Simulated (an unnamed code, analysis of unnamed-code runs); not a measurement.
## How often does O try the jump in MgS2O7 (P-1)?

Aim: the prefactor of a hop in MgS2O7 (P-1) (V_O hop (2.4 Å), charge 0) from the modes of the moving atom at the start and at the top of a path found beforehand. Model: a cell of 40 host atoms with 1 O taken out.

Program: the unnamed code. Level of theory: plane-wave PAW DFT, r2SCAN; finite-difference force constants of the moving atom alone. Results are calculated unless marked as measured.

### Step 1. The starting structure

The cell holds 39 atoms: 4 Mg, 8 S and 27 O. Its edges and angles: a = 7.348 Å, b = 9.577 Å, c = 8.238 Å, α = 89.4°, β = 95.5°, γ = 69.5°. It derives from MgS2O7 (space group P-1). Nearest the centre at fractional (0.298, 0.495, 0.234): S11 at 0.79 Å, O38 at 1.17 Å, O31 at 2.19 Å, O27 at 2.24 Å, S8 at 3.00 Å, O16 at 3.04 Å, Mg1 at 3.09 Å, O20 at 3.27 Å.

The cell's shortest repeat is 7.3 Å.

### Step 2. Vibrations of the moving atom at the start point

Harmonic transition-state theory takes the prefactor from the modes at the minimum and at the top. Only the moving atom is displaced, by 0.02 Å, which takes six displaced runs and a reference; the host's atoms are held.

Input file q0.start.modes/input.yaml:

```yaml
crystal:
  lattice:
    - [2.98231534, 6.71506141, 0.00484048]
    - [-6.84051911, 6.70243075, -0.00247498]
    - [-0.68096731, -0.56105045, 8.19086911]
  atoms:
    - { symbol: Mg, position: [0.24969458, 0.25356502, 0.00686788] }
    - { symbol: Mg, position: [0.75062353, 0.74525666, -0.00202951] }
    - { symbol: Mg, position: [0.25149667, 0.76152219, 0.51662408] }
    - { symbol: Mg, position: [0.75087716, 0.24910051, 0.49623571] }
    - { symbol: S, position: [0.07109559, 0.57113448, 0.76171637] }
    - { symbol: S, position: [0.57515726, 0.07163782, 0.77189834] }
    - { symbol: S, position: [0.4299467, 0.92347065, 0.23187998] }
    - { symbol: S, position: [0.92820785, 0.43054349, 0.23773598] }
    - { symbol: S, position: [0.19066153, 0.06791063, 0.69014314] }
    - { symbol: S, position: [0.68977004, 0.55876715, 0.68233965] }
    - { symbol: S, position: [0.32126868, 0.44650733, 0.31642752] }
    - { symbol: S, position: [0.81478918, 0.9305114, 0.31061042] }
    - { symbol: O, position: [0.14311334, 0.41578005, 0.81404144] }
    - { symbol: O, position: [0.64160568, 0.91472445, 0.81841886] }
    - { symbol: O, position: [0.35740977, 0.08069335, 0.18777553] }
    - { symbol: O, position: [0.8559861, 0.58691692, 0.18125203] }
    - { symbol: O, position: [0.00673113, 0.67379471, 0.88946781] }
    - { symbol: O, position: [0.51009167, 0.1705187, 0.90260664] }
    - { symbol: O, position: [0.49094148, 0.82680602, 0.09880304] }
    - { symbol: O, position: [0.99393464, 0.33033714, 0.10640908] }
    - { symbol: O, position: [0.19692477, 0.61006965, 0.65985606] }
    - { symbol: O, position: [0.70291431, 0.11040192, 0.67330206] }
    - { symbol: O, position: [0.3065114, 0.87844456, 0.33100759] }
    - { symbol: O, position: [0.78759111, 0.39374273, 0.32570097] }
    - { symbol: O, position: [0.38084057, 0.1008253, 0.64076708] }
    - { symbol: O, position: [0.87752978, 0.59671721, 0.63239088] }
    - { symbol: O, position: [0.10558055, 0.40787299, 0.36832467] }
    - { symbol: O, position: [0.62531316, 0.8942195, 0.36067339] }
    - { symbol: O, position: [0.04678026, 0.15062301, 0.55991015] }
    - { symbol: O, position: [0.5420138, 0.64413298, 0.554155] }
    - { symbol: O, position: [0.45757664, 0.33985717, 0.44010693] }
    - { symbol: O, position: [0.96481644, 0.8351698, 0.43098073] }
    - { symbol: O, position: [0.24057119, 0.90746379, 0.6861431] }
    - { symbol: O, position: [0.74178849, 0.39954875, 0.67508661] }
    - { symbol: O, position: [0.76977538, 0.08798278, 0.32880377] }
    - { symbol: O, position: [0.15773785, 0.11904075, 0.85266046] }
    - { symbol: O, position: [0.65741597, 0.61070271, 0.84494258] }
    - { symbol: O, position: [0.34027284, 0.39339026, 0.14980949] }
    - { symbol: O, position: [0.83829235, 0.88838508, 0.14380535] }
  symmetry: { detect: false }
basis:
  ecutwfc: 500
  xc_grid: 2
hamiltonian:
  xc: r2scan
kpoints:
  mp_grid: { grid: [1, 1, 1] }
scf:
  occupations: { method: fixed }
  max_iter: 80
phonons:
  supercell: [1, 1, 1]
  displaced_sites: [37]
  amplitude: 0.02
```

The run is started by

```console
> dft run input.yaml --threads 4 --pin off --max-ram 7536MiB --backend cpu --events-out ev --progress --plain --runs-dir out
```

Numbers of over 12 decimals in the logs are rounded to 6 here.

Log:

```text
[... repeated set-up lines and file paths are left out, and long positions are rounded to six places ...]
Warning: basis.xc_grid 2: finite-displacement phonons take 5 at the least, and a number is run as typed, so the frequencies can be off [figures from the program's tests cut]
Engine: dft, aarch64-unknown-linux-gnu
Pseudopotentials: kind: paw
Pseudopotential: Mg, paw, valence charge 10, recommended cutoff 500 eV (meta_gga), Mg.paw
Pseudopotential: S, paw, valence charge 6, recommended cutoff 500 eV (meta_gga), S.paw
Pseudopotential: O, paw, valence charge 6, recommended cutoff 500 eV (meta_gga), O.paw
Functional definition: r2SCAN
  parameter k0 = 0.174
  parameter k1 = 0.065
  parameter a1 = 4.9479
  exchange = r2scan_x(k0 = k0, k1 = k1, a1 = a1)
  correlation = r2scan_c
Crystal: 39 atoms, lattice volume = 540.017 Å³
Basis set: ecut = 500 eV, 13683 PW (Γ), exchange–correlation on 108×144×128 points (8 copies of the dense FFT grid, shifted against one another)
Bands: 164, of which v1, the nominal top of the filled ones, is band 125 counted from 1 (124 counted from 0)
Symmetry: 1 space group operations
k-points: 1
Non-local potential: Mg, projectors of the file, l = 0: 3, l = 1: 2, l = 2: 1
Non-local potential: S, projectors of the file, l = 0: 2, l = 1: 2, l = 2: 2
Non-local potential: O, projectors of the file, l = 0: 2, l = 1: 2, l = 2: 1
PAW form: soft (Blöchl's): semilocal exchange-correlation on the pseudo side does not see the compensation charge
PAW frozen core: Mg, regenerated for the run's functional (the file was generated under x = pbe(κ = 0.804, μ = 0.219515), c = pbe(β = 0.066725))
PAW frozen core: S, regenerated for the run's functional (the file was generated under x = pbe(κ = 0.804, μ = 0.219515), c = pbe(β = 0.066725))
PAW frozen core: O, regenerated for the run's functional (the file was generated under x = pbe(κ = 0.804, μ = 0.219515), c = pbe(β = 0.066725))
PAW one-centre angular grid: Mg, 302 points (default); XC on 224 Gauss nodes
PAW one-centre angular grid: S, 302 points (default); XC on 160 Gauss nodes
PAW one-centre angular grid: O, 302 points (default); XC on 160 Gauss nodes
Initial density: superposition of atomic densities (neutral atoms: chi_scale 0, normalization atom), corrected by the library's trained network
Initial wavefunctions: pseudopotential atomic-orbital guess
Functional: x = r2scan, c = r2scan; τ floored in thin density (d = 2e-4 eV/Å³)
SCF iter   1: F=—  HF=-30301.773356 eV  |F-HF|=—  |Δ(HF+E_count)|=         —  Δρ=9.40e-3  dr2=5.14e-1  dr2_τ=4.22e0  ethr=1.77e-3  ⟨swp⟩=5.0  Hψ=636  notcnv=0  defer=37
preconditioner: auto → Resta (q_TF=auto, 2.400 Å⁻¹)  ε∞=2.7  [insulator: Δε(μ)=5.442 eV  Ē_g=18.051 eV  n_scr=124 (ndim 8)  ℏωp=23.6 eV  f_vac=0.227  ε∞_Penn≈2.7]
SCF iter   2: F=—  HF=-30302.370204 eV  |F-HF|=—  |Δ(HF+E_count)|=   5.97e-1  Δρ=4.80e-3  dr2=5.41e-2  dr2_τ=1.48e-2  ethr=2.06e-4  ⟨swp⟩=3.0  Hψ=299  notcnv=0  defer=37
SCF iter   3: F=—  HF=-30302.362772 eV  |F-HF|=—  |Δ(HF+E_count)|=   7.43e-3  Δρ=1.55e-3  dr2=8.04e-3  dr2_τ=1.00e-3  ethr=2.16e-5  ⟨swp⟩=2.0  Hψ=240  notcnv=0  defer=37
SCF iter   4: F=—  HF=-30302.362005 eV  |F-HF|=—  |Δ(HF+E_count)|=   7.67e-4  Δρ=4.63e-4  dr2=9.46e-4  dr2_τ=1.13e-4  ethr=3.22e-6  ⟨swp⟩=2.0  Hψ=233  notcnv=0  defer=37
SCF iter   5: F=—  HF=-30302.362054 eV  |F-HF|=—  |Δ(HF+E_count)|=   4.90e-5  Δρ=2.22e-4  dr2=2.43e-4  dr2_τ=3.57e-5  ethr=3.78e-7  ⟨swp⟩=2.0  Hψ=234  notcnv=0  defer=37
SCF iter   6: F=—  HF=-30302.362043 eV  |F-HF|=—  |Δ(HF+E_count)|=   1.13e-5  Δρ=6.02e-5  dr2=2.44e-5  dr2_τ=2.03e-6  ethr=9.73e-8  ⟨swp⟩=2.0  Hψ=231  notcnv=0  defer=35
SCF iter   7: F=—  HF=-30302.362057 eV  |F-HF|=—  |Δ(HF+E_count)|=   1.46e-5  Δρ=3.39e-5  dr2=5.59e-6  dr2_τ=6.71e-7  ethr=9.76e-9  ⟨swp⟩=2.0  Hψ=238  notcnv=0  defer=35
SCF iter   8: F=—  HF=-30302.362009 eV  |F-HF|=—  |Δ(HF+E_count)|=   4.82e-5  Δρ=9.26e-6  dr2=4.99e-7  dr2_τ=4.93e-8  ethr=2.24e-9  ⟨swp⟩=2.0  Hψ=266  notcnv=0  defer=35
SCF iter   9: F=—  HF=-30302.362009 eV  |F-HF|=—  |Δ(HF+E_count)|=   3.44e-7  Δρ=2.99e-6  dr2=4.97e-8  dr2_τ=4.26e-9  ethr=1.99e-10  ⟨swp⟩=2.0  Hψ=235  notcnv=0  defer=35
SCF iter  10: F=—  HF=-30302.362009 eV  |F-HF|=—  |Δ(HF+E_count)|=   6.18e-8  Δρ=1.88e-6  dr2=1.66e-8  dr2_τ=2.11e-9  ethr=1.99e-11  ⟨swp⟩=2.0  Hψ=235  notcnv=0  defer=35
[...]
SCF 1 converged in 12 iterations: F = -30302.362009 eV  dr2 = 2.21e-10
  greatest PAW one-centre occupation: 1.000 electrons in one spin orbital (limit 2), on the Mg atom at site 1 (counted from 0), in its partial waves of l = 0
Initial density: handed on by an earlier stage of this run
Initial wavefunctions: those handed on with the density
[...]
SCF 2 converged in 2 iterations: F = -30302.362009 eV  dr2 = 9.77e-11
[...]
SCF 3 converged in 10 iterations: F = -30302.359678 eV  dr2 = 1.43e-11
[...]
SCF 4 converged in 7 iterations: F = -30302.359672 eV  dr2 = 2.80e-11
[...]
SCF 5 converged in 9 iterations: F = -30302.360365 eV  dr2 = 5.03e-11
[...]
SCF 6 converged in 7 iterations: F = -30302.360347 eV  dr2 = 7.46e-11
[...]
SCF iter  10: F=-30302.352205 eV  HF=-30302.352205 eV  |F-HF|=4.37e-11  |Δ(HF+E_count)|=  5.02e-10  Δρ=6.82e-8  dr2=3.34e-11  dr2_τ=3.16e-12  ethr=1.00e-12  ⟨swp⟩=4.0  Hψ=527  notcnv=0
SCF 7 converged in 10 iterations: F = -30302.352205 eV  dr2 = 3.34e-11
iter 1 solved again at ethr=1.57e-8 eV; its pass at ethr=3.10e-3 eV (dr2=3.93e-5 eV) is discarded
SCF iter   1: F=—  HF=-30302.353142 eV  |F-HF|=—  |Δ(HF+E_count)|=         —  Δρ=1.39e-4  dr2=2.22e-5  dr2_τ=1.66e-4  ethr=1.57e-8  ⟨swp⟩=3.0  Hψ=567  notcnv=0  defer=35
SCF iter   2: F=—  HF=-30302.353156 eV  |F-HF|=—  |Δ(HF+E_count)|=   1.45e-5  Δρ=6.76e-5  dr2=4.52e-6  dr2_τ=1.23e-6  ethr=8.87e-9  ⟨swp⟩=2.0  Hψ=231  notcnv=0  defer=35
SCF iter   3: F=—  HF=-30302.353100 eV  |F-HF|=—  |Δ(HF+E_count)|=   5.62e-5  Δρ=2.99e-5  dr2=8.48e-7  dr2_τ=1.68e-7  ethr=1.81e-9  ⟨swp⟩=2.0  Hψ=231  notcnv=0  defer=35
SCF iter   4: F=—  HF=-30302.353101 eV  |F-HF|=—  |Δ(HF+E_count)|=   3.70e-7  Δρ=3.16e-6  dr2=3.43e-8  dr2_τ=6.84e-9  ethr=3.39e-10  ⟨swp⟩=2.0  Hψ=231  notcnv=0  defer=35
SCF iter   5: F=—  HF=-30302.353101 eV  |F-HF|=—  |Δ(HF+E_count)|=   2.43e-9  Δρ=1.33e-6  dr2=7.58e-9  dr2_τ=9.81e-10  ethr=1.37e-11  ⟨swp⟩=3.0  Hψ=248  notcnv=0  defer=35
SCF iter   6: F=—  HF=-30302.353101 eV  |F-HF|=—  |Δ(HF+E_count)|=  8.44e-10  Δρ=4.46e-7  dr2=1.32e-9  dr2_τ=4.42e-11  ethr=3.03e-12  ⟨swp⟩=2.0  Hψ=231  notcnv=0  defer=35
SCF iter   7: F=—  HF=-30302.353101 eV  |F-HF|=—  |Δ(HF+E_count)|=  2.95e-10  Δρ=1.62e-7  dr2=1.62e-10  dr2_τ=1.09e-11  ethr=1.00e-12  ⟨swp⟩=2.0  Hψ=231  notcnv=0  defer=35
SCF iter   8: F=-30302.353101 eV  HF=-30302.353101 eV  |F-HF|=0.00e0  |Δ(HF+E_count)|=  2.55e-11  Δρ=6.71e-8  dr2=2.33e-11  dr2_τ=2.54e-12  ethr=1.00e-12  ⟨swp⟩=4.0  Hψ=519  notcnv=0
SCF 8 converged in 8 iterations: F = -30302.353101 eV  dr2 = 2.33e-11
SCF converged after 2 iterations
Free energy (F): -30302.362009 eV
Harris-Foulkes:  -30302.362009 eV  (|F-HF|=2.62e-10)
Internal energy: -30302.362009 eV  (E = F + TS)
E sigma→0 (E₀):  -30302.362009 eV
Fermi energy:    1.786165 eV
--- Per-component energies (eV) ---
  E_band       = -3017.934874
  E_kinetic    = 6048.206825
  E_local      = -24412.058581  (includes V_loc(G=0)·N_el)
  E_nonlocal   = 1875.164856
  E_hartree    = 9132.507492
  E_xc         = -2828.771482
  E_vxc        = -3800.011750  (∫ρ·V_xc dr)
  E_paw        = -10401.601694  (= ΣΔE_a)
  E_vpaw       = -1241.496004  (= ΣTr[D̂ρ^β])
  E_aug_tail   = 0.027956  (compensation charges beyond the density's cutoff)
  E_vtau       = 247.216984  (kinetic-family band-sum trace: ∫τ·v_τ [+ j·A + Jᵃ·Aᵃ] dr)
  E_ewald      = -9713.992011
  E_core_change = -1.845371  (= ΣΔE_core)
  E_smearing   = -0.000000  (= −TS)
  E_closure    = 0.000000  (closes the sum)
  Σ components = -30302.362009   (vs F -30302.362009, Δ=0.00e0)
--- Forces (eV/Å), atoms counted from 1 ---
  atom   1  Mg    -0.00083115    -0.00005799     0.00108064
  atom   2  Mg     0.00233921     0.00039497    -0.00049991
  atom   3  Mg    -0.00293664     0.00059480    -0.00079033
  [... 4 atoms left out ...]
  atom   8  S     -0.00608716     0.00442966    -0.00404313
  [... 2 atoms left out ...]
  atom  11  S     -0.00212233     0.00212460     0.00382460
  [... 4 atoms left out ...]
  atom  16  O      0.00013973    -0.00189592    -0.00007471
  [... 3 atoms left out ...]
  atom  20  O      0.00069937     0.00023356    -0.00048006
  [... 3 atoms left out ...]
  atom  24  O      0.00126268    -0.00257493     0.00230019
  [... 2 atoms left out ...]
  atom  27  O      0.00333804    -0.00002070     0.00172900
  [... 3 atoms left out ...]
  atom  31  O      0.00088663     0.00044721     0.00214107
  [... 6 atoms left out ...]
  atom  38  O      0.00065090    -0.00110310    -0.00488873
  [... 1 atom left out ...]
  max |Σ_I F_I| component: 2.98e-3 eV/Å
--- Band table (eV) ---
  k-point 0: bands = ["-74.3297", "-73.7085", "-73.7074", "-73.6629", [... 156 left out ...] "13.1340", "13.3132", "13.4751", "13.5489"]
--- Phonons: 6 displaced members + reference (amplitude 0.02 Å, Σ member SCF iterations 51) ---
  symmetry images taken by strict's conditions (phonons.symmetry_images: auto; settled by no image being taken that strict refuses)
  force constants formed among 1 of 39 sites (O 37); the other 38 at rest. The modes move the named sites alone.
  the frequencies, the zero-point energy and the sums are of the block with the acoustic sum rule laid on its rows. Row sums over every site: 3.2e-3 eV/Å² at the most
  transpose residual: 2.8e-2 eV/Å²
  largest component of a force at the reference: 4.9e-3 eV/Å on a named site, 6.1e-3 eV/Å on a site at rest
  frequencies among the named sites at Γ of the cell (cm⁻¹): 306.39 354.16 956.78
  unstable modes among the named sites: 0
  frequencies as built, with no sum rule (cm⁻¹): 306.47 354.17 956.77
  zero-point energy: 0.100261 eV/cell   skipped modes (ω ≤ 0): 0
  not written: the harmonic force-constant file, the file of eigenvectors (these modes' are written with the force constants), the density of states and the dispersion, which are of every site
```

It took 31 s on 4 threads of Arm Neoverse V2, shared host; peak memory 0.83 GiB.

Read from the output:

```
free energy                : -30302.3620 eV
frequencies of moving atom : 306.4, 354.2, 956.8 cm⁻¹ (negative: imaginary)
```

The three modes are 306, 354 and 957 cm⁻¹: all real, a minimum for this atom with the others held.

[end of part 1 of 2]

[Logs are printed without paths, hosts, clocks, repeated set-up lines and the standing remarks that a program may print on its own settings, such as how far it seeks lower states.]

[Hosts, paths, dates, database ids (printed as entryN), source tags and the programs' standing remarks are cut or masked in the printed files.]
